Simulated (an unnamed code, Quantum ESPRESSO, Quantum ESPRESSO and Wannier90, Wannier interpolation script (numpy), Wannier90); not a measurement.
# Spin Hall response of YRh

Aim: the intrinsic spin Hall conductivity of YRh and its change with filling.

Program: Quantum ESPRESSO and Wannier90. Level of theory: PBE, plane waves, spinors with spin–orbit coupling; Wannier interpolation. Results are calculated unless marked as measured.

### 1. The structure

It takes space group Pm-3m (No. 221, cubic). The conventional cell has a = 3.407 Å, b = 3.407 Å, c = 3.407 Å, α = 90.00°, β = 90.00°, γ = 90.00°. Nearest to Y lie 8 Rh at 2.95 Å. Nearest to Rh lie 8 Y at 2.95 Å. Farther neighbours are not listed.

The cell is taken from the Crystallography Open Database. 

### 2. The state with spin–orbit coupling

Without spin–orbit coupling the spin Hall conductivity of a non-magnetic crystal vanishes, so the run uses two-component states. It also sets the energy scale for the windows of the Wannier step.

The input, scf.in:

```
&control
  calculation = 'scf', prefix = 'w', outdir = './tmp', pseudo_dir = './pseudo'
/
&system
  ibrav = 0, nat = 2, ntyp = 2
  ecutwfc = 75
  occupations = 'smearing', smearing = 'fd', degauss = 0.003675
  nbnd = 55
  noncolin = .true., lspinorb = .true.
/
&electrons
  conv_thr = 1e-09, mixing_beta = 0.4, mixing_mode = 'plain', electron_maxstep = 100
/
CELL_PARAMETERS angstrom
 3.40700000 0.00000000 0.00000000
 0.00000000 3.40700000 0.00000000
 0.00000000 0.00000000 3.40700000
ATOMIC_SPECIES
 Y 1.0 Y.upf
 Rh 1.0 Rh.upf
ATOMIC_POSITIONS crystal
 Y 0.50000000 0.50000000 0.50000000
 Rh 0.00000000 0.00000000 0.00000000
K_POINTS automatic
 6 6 6 0 0 0
```

Run with:

```bash
> OMP_NUM_THREADS=1 mpirun -n 2 pw.x -nk 2 -in scf.in > scf.out
```

Log:

```text
[excerpt: banner, timings and solver notes left out]
Program PWSCF v.7.5 starts
     bravais-lattice index     =            0
     lattice parameter (alat)  =       6.4383  a.u.
     unit-cell volume          =     266.8781 (a.u.)^3
     number of atoms/cell      =            2
     number of atomic types    =            2
     number of electrons       =        28.00
     number of Kohn-Sham states=           55
     kinetic-energy cutoff     =      75.0000  Ry
     charge density cutoff     =     300.0000  Ry
     scf convergence threshold =      1.0E-09
     mixing beta               =       0.4000
     number of iterations used =            8  plain     mixing
     Exchange-correlation= PBE
                           (   1   4   3   4   0   0   0)
     Non magnetic calculation with spin-orbit
     celldm(1)=   6.438297  celldm(2)=   0.000000  celldm(3)=   0.000000
     celldm(4)=   0.000000  celldm(5)=   0.000000  celldm(6)=   0.000000
     crystal axes: (cart. coord. in units of alat)
               a(1) = (   1.000000   0.000000   0.000000 )
               a(2) = (   0.000000   1.000000   0.000000 )
               a(3) = (   0.000000   0.000000   1.000000 )
     reciprocal axes: (cart. coord. in units 2 pi/alat)
               b(1) = (  1.000000  0.000000  0.000000 )
               b(2) = (  0.000000  1.000000  0.000000 )
               b(3) = (  0.000000  0.000000  1.000000 )
     PseudoPot. # 1 for Y  read from file:
     ./pseudo/Y.upf
     Pseudo is Norm-conserving + core correction, Zval = 11.0
     Generated using ONCVPSP code by D. R. Hamann
     PseudoPot. # 2 for Rh read from file:
     ./pseudo/Rh.upf
     Pseudo is Norm-conserving + core correction, Zval = 17.0
     Generated using ONCVPSP code by D. R. Hamann
     atomic species   valence    mass     pseudopotential
     Y                11.00     1.00000     Y ( 1.00)
     Rh               17.00     1.00000     Rh( 1.00)
     48 Sym. Ops., with inversion, found
   Cartesian axes
     site n.     atom                  positions (alat units)
         1        Y      tau(   1) = (   0.5000000   0.5000000   0.5000000  )
         2        Rh     tau(   2) = (   0.0000000   0.0000000   0.0000000  )
     number of k points=    20  Fermi-Dirac smearing, width (Ry)=  0.0037
                       cart. coord. in units 2pi/alat
        k(    1) = (   0.0000000   0.0000000   0.0000000), wk =   0.0046296
        k(    2) = (   0.0000000   0.0000000   0.1666667), wk =   0.0277778
[... cut ...]
   -26.0864 -26.0864  -7.3246  -7.3246  -5.9713  -5.9713  -5.8799  -5.8799
    12.9722  12.9722  13.1899  13.1899  13.4980  13.4980  13.8420  13.8420
    14.1627  14.1627  15.6007  15.6007  15.7758  15.7758  16.7747  16.7747
    20.3591  20.3591  21.4395  21.4395  22.9170  22.9170  23.7134  23.7134
    24.0962  24.0962  27.6437  27.6437  27.8848  27.8848  28.3775  28.3775
    29.6535  29.6535  31.3855  31.3855  35.4016  35.4017  36.0719
          k = 0.3333-0.5000-0.5000 (  2944 PWs)   bands (ev):
   -62.0446 -62.0446 -32.6743 -32.6743 -28.7848 -28.7848 -28.7785 -28.7785
   -26.0768 -26.0768  -7.3539  -7.3539  -6.0070  -6.0070  -5.9129  -5.9129
    13.1723  13.1723  13.2893  13.2893  13.4270  13.4270  13.6049  13.6049
    15.3009  15.3009  15.4548  15.4548  15.5676  15.5676  16.0232  16.0232
    20.9678  20.9678  22.1827  22.1827  22.7341  22.7341  24.0399  24.0399
    24.1488  24.1488  25.8904  25.8904  28.7733  28.7733  28.8272  28.8272
    28.9818  28.9818  29.5873  29.5873  37.1512  37.1576  37.1586
          k =-0.5000-0.5000-0.5000 (  2872 PWs)   bands (ev):
   -62.0438 -62.0438 -32.6752 -32.6752 -28.7831 -28.7831 -28.7831 -28.7831
   -26.0661 -26.0661  -7.3836  -7.3836  -5.9983  -5.9983  -5.9983  -5.9983
    13.4565  13.4565  13.4565  13.4565  13.5570  13.5570  14.7866  14.7866
    14.9790  14.9790  14.9790  14.9790  15.3202  15.3202  15.3202  15.3202
    20.9521  20.9521  22.7814  22.7814  22.7814  22.7814  24.8676  24.8676
    25.1100  25.1100  25.1100  25.1100  27.5762  27.5762  28.6298  28.6298
    28.7668  28.7668  28.7668  28.7668  39.4554  39.4554  39.4556
     the Fermi energy is    15.9638 ev
!    total energy              =    -316.27459004 Ry
     estimated scf accuracy    <          1.4E-10 Ry
     smearing contrib. (-TS)   =      -0.00129351 Ry
     internal energy E=F+TS    =    -316.27329653 Ry
     The total energy is F=E-TS. E is the sum of the following terms:
     one-electron contribution =     -98.74199712 Ry
     hartree contribution      =      63.67190890 Ry
     xc contribution           =     -53.93564973 Ry
     ewald contribution        =    -227.26755858 Ry
     convergence has been achieved in  10 iterations
     XML data file, charge density, pseudopotentials, collected wavefunctions
     Called by init_run:
     Called by electrons:
     Called by c_bands:
     Called by *egterg:
     Called by h_psi:
                                        0.00s GPU  (     414 calls)
     General routines
     Parallel routines
=------------------------------------------------------------------------------=
   JOB DONE.
=------------------------------------------------------------------------------=
=------------------------------------------------------------------------------=
   JOB DONE.
=------------------------------------------------------------------------------=
```

Elapsed: 57 s, on 2 MPI ranks of Arm Neoverse V1, shared host; 1.9 min of CPU time.

This step gave:

| Quantity | Value |
| --- | --- |
| Fermi energy | 15.96 eV |

The run, held to time reversal, converged; its Fermi energy lies at 15.96 eV on this program's zero.

### 3. States along a path

A path that lies mostly off the mesh serves as the test of the interpolation.

The input, bands.in:

```
&control
  calculation = 'bands', prefix = 'w', outdir = './tmp', pseudo_dir = './pseudo', verbosity = 'low'
/
&system
  ibrav = 0, nat = 2, ntyp = 2
  ecutwfc = 75
  occupations = 'smearing', smearing = 'fd', degauss = 0.003675
  nbnd = 55
  noncolin = .true., lspinorb = .true.
/
&electrons
  conv_thr = 1e-09, mixing_beta = 0.4, mixing_mode = 'plain', electron_maxstep = 100, diago_full_acc = .true.
/
CELL_PARAMETERS angstrom
 3.40700000 0.00000000 0.00000000
 0.00000000 3.40700000 0.00000000
 0.00000000 0.00000000 3.40700000
ATOMIC_SPECIES
 Y 1.0 Y.upf
 Rh 1.0 Rh.upf
ATOMIC_POSITIONS crystal
 Y 0.50000000 0.50000000 0.50000000
 Rh 0.00000000 0.00000000 0.00000000
K_POINTS crystal_b
6
 0.00000000 0.00000000 0.00000000 10
 0.00000000 0.50000000 0.00000000 10
 0.50000000 0.50000000 0.00000000 10
 0.00000000 0.00000000 0.00000000 10
 0.50000000 0.50000000 0.50000000 10
 0.00000000 0.50000000 0.00000000 10
```

Run with:

```bash
> OMP_NUM_THREADS=1 mpirun -n 2 pw.x -nk 2 -in bands.in > bands.out
```

Log:

```text
[excerpt: banner, timings and solver notes left out]
[banner, memory and clock lines left out]
     bravais-lattice index     =            0
     lattice parameter (alat)  =       6.4383  a.u.
     unit-cell volume          =     266.8781 (a.u.)^3
     number of atoms/cell      =            2
     number of atomic types    =            2
     number of electrons       =        28.00
     number of Kohn-Sham states=           55
     kinetic-energy cutoff     =      75.0000  Ry
     charge density cutoff     =     300.0000  Ry
     Exchange-correlation= PBE
[...]
-62.0471 -62.0471 -32.6642 -32.6642 -28.7869 -28.7869 -28.7531 -28.7531
   -26.1355 -26.1355  -7.2143  -7.2143  -5.8864  -5.8864  -5.5279  -5.5279
    12.8643  12.8643  13.0164  13.0164  13.4754  13.4754  14.0224  14.0224
    14.1885  14.1885  14.6338  14.6338  16.3301  16.3301  16.3800  16.3800
    18.2166  18.2166  18.3266  18.3266  21.0003  21.0003  22.9422  22.9422
    28.7903  28.7903  28.9370  28.9370  30.7722  30.7722  30.9719  30.9719
    31.1847  31.1847  32.5189  32.5189  32.9692  32.9692  36.5018
     XML data file, pseudopotentials, collected wavefunctions
                                        0.00s GPU  (     967 calls)
                                        0.00s GPU  (     967 calls)
```

Run time: 86 s. Hardware: 2 MPI ranks; 2.9 min of CPU time.

### 4. Non-self-consistent run

This interface needs every point of a uniform mesh, without symmetry, and many empty states for the outer window.

The input, nscf.in:

```
&control
  calculation = 'nscf', prefix = 'w', outdir = './tmp', pseudo_dir = './pseudo', verbosity = 'low'
/
&system
  ibrav = 0, nat = 2, ntyp = 2
  ecutwfc = 75
  occupations = 'smearing', smearing = 'fd', degauss = 0.003675
  nbnd = 90
  noncolin = .true., lspinorb = .true.
  nosym = .true., noinv = .true.
/
&electrons
  conv_thr = 1e-09, mixing_beta = 0.4, mixing_mode = 'plain', electron_maxstep = 100, diago_full_acc = .true.
/
CELL_PARAMETERS angstrom
 3.40700000 0.00000000 0.00000000
 0.00000000 3.40700000 0.00000000
 0.00000000 0.00000000 3.40700000
ATOMIC_SPECIES
 Y 1.0 Y.upf
 Rh 1.0 Rh.upf
ATOMIC_POSITIONS crystal
 Y 0.50000000 0.50000000 0.50000000
 Rh 0.00000000 0.00000000 0.00000000
K_POINTS crystal
64
 0.0000000000 0.0000000000 0.0000000000 0.01562500
 0.0000000000 0.0000000000 0.2500000000 0.01562500
 0.0000000000 0.0000000000 0.5000000000 0.01562500
 ... (the rest of the uniform mesh)
```

Run with:

```bash
> OMP_NUM_THREADS=1 mpirun -n 2 pw.x -nk 2 -in nscf.in > nscf.out
```

Log:

```text
[excerpt: banner, timings and solver notes left out]
[banner, memory and clock lines left out]
     bravais-lattice index     =            0
     lattice parameter (alat)  =       6.4383  a.u.
     unit-cell volume          =     266.8781 (a.u.)^3
     number of atoms/cell      =            2
     number of atomic types    =            2
     number of electrons       =        28.00
     number of Kohn-Sham states=           90
     kinetic-energy cutoff     =      75.0000  Ry
     charge density cutoff     =     300.0000  Ry
[...]
35.9091  35.9091  40.9145  40.9145  40.9595  40.9595  40.9619  40.9619
    41.7411  41.7411  41.8912  41.8912  42.6817  42.6817  42.8789  42.8789
    46.3370  46.3370  46.3475  46.3475  49.9897  49.9897  50.0668  50.0668
    50.6817  50.6817  53.9103  53.9103  53.9961  53.9961  54.1899  54.1899
    54.3398  54.3398
     the Fermi energy is    15.9178 ev
     (compare with:    15.9638 eV, computed in scf)
     XML data file, pseudopotentials, collected wavefunctions
                                        0.00s GPU  (    1188 calls)
                                        0.00s GPU  (    1188 calls)
```

Wall time 3.7 min (2 MPI ranks); 7.4 min of CPU time.

### 5. Overlaps, projections and spin matrices

Overlaps between neighbouring points give spreads and the position operator; the spin matrices serve the spin current.

The input, pw2wan.in:

```
&inputpp
  outdir = './tmp', prefix = 'w', seedname = 'w'
  write_mmn = .true., write_amn = .true., write_spn = .true., spn_formatted = .true.
/
```

Run with:

```bash
> OMP_NUM_THREADS=1 mpirun -n 2 pw2wannier90.x -in pw2wan.in > pw2wannier90.out
```

Log:

```text
[excerpt: banner, timings and solver notes left out]
[banner, memory and clock lines left out]
     Reading nscf_save data
     ./tmp/w.save/
     IMPORTANT: XC functional enforced from input :
     Exchange-correlation= PBE
                           (   1   4   3   4   0   0   0)
     Any further DFT definition will be discarded
     Please, verify this is what you really want
     Reading collected, re-writing distributed wavefunctions
      Spin CASE ( non-collinear )
  Wannier mode is: standalone
  -----------------
  *** Reading nnkp
  -----------------
[...]
0.500000    0.500000    0.500000  1  1  1    1.000000
[... cut ...]
  *** Compute  A projections
  Number of local k points =       64
  AMN calculated
  ---------------
  *** Compute  M
  ---------------
  Number of local k points =       64
  MMN calculated
  ------------------
  *** Compute  Spin
  ------------------
  Number of local k points =       64
  SPIN calculated
  *** Orbital terms are not computed
  *** SHC terms are not computed
  ----------------
  *** Write bands
  ----------------
  *** Plot info is not printed
  *** Parity info is not printed
  ------------
  *** Stop pp
  ------------
     Internal routines:
     Internal routines:
```

It took 51 s on 2 MPI ranks.

### 6. Wannier90

The subspace is chosen for smoothness across the zone with the frozen states kept; with no localisation steps the functions are the projections of the trial orbitals on that subspace.

The input, w.win:

```
num_wann = 36
num_bands = 74
exclude_bands = 1-16
dis_win_max = 52.11
dis_froz_max = 18.96
dis_num_iter = 40
dis_conv_tol = 1e-7
dis_mix_ratio = 0.8
num_iter = 0
conv_tol = 1e-6
conv_window = 4
num_print_cycles = 50
guiding_centres = true
spinors = true
spn_formatted = true
write_u_matrices = true
begin projections
f=0.500000,0.500000,0.500000:s;p;d
f=0.000000,0.000000,0.000000:s;p;d
end projections
begin unit_cell_cart
ang
 3.40700000 0.00000000 0.00000000
 0.00000000 3.40700000 0.00000000
 0.00000000 0.00000000 3.40700000
end unit_cell_cart
begin atoms_frac
Y 0.50000000 0.50000000 0.50000000
Rh 0.00000000 0.00000000 0.00000000
end atoms_frac
mp_grid = 4 4 4
begin kpoints
 0.0000000000 0.0000000000 0.0000000000
 0.0000000000 0.0000000000 0.2500000000
 0.0000000000 0.0000000000 0.5000000000
 ... (the rest of the uniform mesh)
end kpoints
```

Run with:

```bash
> OMP_NUM_THREADS=1 mpirun -n 2 wannier90.x w > wannier90.out
```

Log:

```text
[excerpt: banners, tables of k-points and intermediate centres left out]
                                    SYSTEM
                                    ------
                              Lattice Vectors (Ang)
                    a_1     3.407000   0.000000   0.000000
                    a_2     0.000000   3.407000   0.000000
                    a_3     0.000000   0.000000   3.407000
                   Unit Cell Volume:      39.54726  (Ang^3)
                        Reciprocal-Space Vectors (Ang^-1)
                    b_1     1.844199   0.000000   0.000000
                    b_2     0.000000   1.844199   0.000000
                    b_3     0.000000   0.000000   1.844199
 *----------------------------------------------------------------------------*
 |   Site       Fractional Coordinate          Cartesian Coordinate (Ang)     |
 +----------------------------------------------------------------------------+
 | y    1   0.50000   0.50000   0.50000   |    1.70350   1.70350   1.70350    |
 | rh   1   0.00000   0.00000   0.00000   |    0.00000   0.00000   0.00000    |
 *----------------------------------------------------------------------------*
                                ------------
                                K-POINT GRID
[... cut ...]
  WF centre and spread   18  (  1.703500,  1.703500,  1.703500 )     1.14878273
  WF centre and spread   19  (  0.000000,  0.000000,  0.000000 )     2.07414908
  WF centre and spread   20  ( -0.000000,  0.000000,  0.000000 )     2.07414908
  WF centre and spread   21  (  0.000000,  0.000000, -0.000000 )     2.11940245
  WF centre and spread   22  ( -0.000000, -0.000000,  0.000000 )     2.11940245
  WF centre and spread   23  ( -0.000000,  0.000000, -0.000000 )     2.11940276
  WF centre and spread   24  ( -0.000000,  0.000000, -0.000000 )     2.11940276
  WF centre and spread   25  ( -0.000000, -0.000000,  0.000000 )     2.11940276
  WF centre and spread   26  ( -0.000000, -0.000000,  0.000000 )     2.11940276
  WF centre and spread   27  (  0.000000,  0.000000,  0.000000 )     0.83453642
  WF centre and spread   28  (  0.000000, -0.000000,  0.000000 )     0.83453642
  WF centre and spread   29  (  0.000000,  0.000000, -0.000000 )     0.83978950
  WF centre and spread   30  ( -0.000000, -0.000000, -0.000000 )     0.83978950
  WF centre and spread   31  (  0.000000,  0.000000, -0.000000 )     0.83978950
  WF centre and spread   32  ( -0.000000, -0.000000, -0.000000 )     0.83978950
  WF centre and spread   33  ( -0.000000,  0.000000,  0.000000 )     0.83453645
  WF centre and spread   34  ( -0.000000,  0.000000,  0.000000 )     0.83453645
  WF centre and spread   35  ( -0.000000,  0.000000, -0.000000 )     0.83978955
  WF centre and spread   36  ( -0.000000,  0.000000, -0.000000 )     0.83978955
  Sum of centres and spreads ( 30.663000, 30.663000, 30.663000 )    59.51714428
         Spreads (Ang^2)       Omega I      =    35.371374701
        ================       Omega D      =     0.000447966
                               Omega OD     =    24.145321611
    Final Spread (Ang^2)       Omega Total  =    59.517144278
 Writing checkpoint file w.chk... done
 *---------------------------------------------------------------------------*
 |                               PLOTTING                                    |
 *---------------------------------------------------------------------------*
 *===========================================================================*
 *===========================================================================*
 All done: wannier90 exiting
```

Wannier90's subspace iteration was stopped at its cap, which is common practice; the check of the interpolation is the first test of the model.

Read from the output:

| Property | Result |
| --- | --- |
| gauge-invariant spread | 35.37 Å² |
| diagonal spread | 4.48e-4 Å² |
| off-diagonal spread | 24.15 Å² |
| total spread | 59.52 Å² |

[end of part 1 of 2]

[Logs and program files are shortened in this print: banners, set-up blocks, solver, clock and traceback lines can be left out without a mark of their own.]

[Logs are printed without paths, hosts, clocks, repeated set-up lines and the standing remarks that a program may print on its own settings, such as how far it seeks lower states.]

[Hosts, paths, dates, database ids (printed as entryN), source tags and the programs' standing remarks are cut or masked in the printed files.]

[Where a cell is said to come from a database of computed structures, the database is the Materials Project.]

[Lattice constants of own cells that a recipe calls measured were typed without a cited source.]
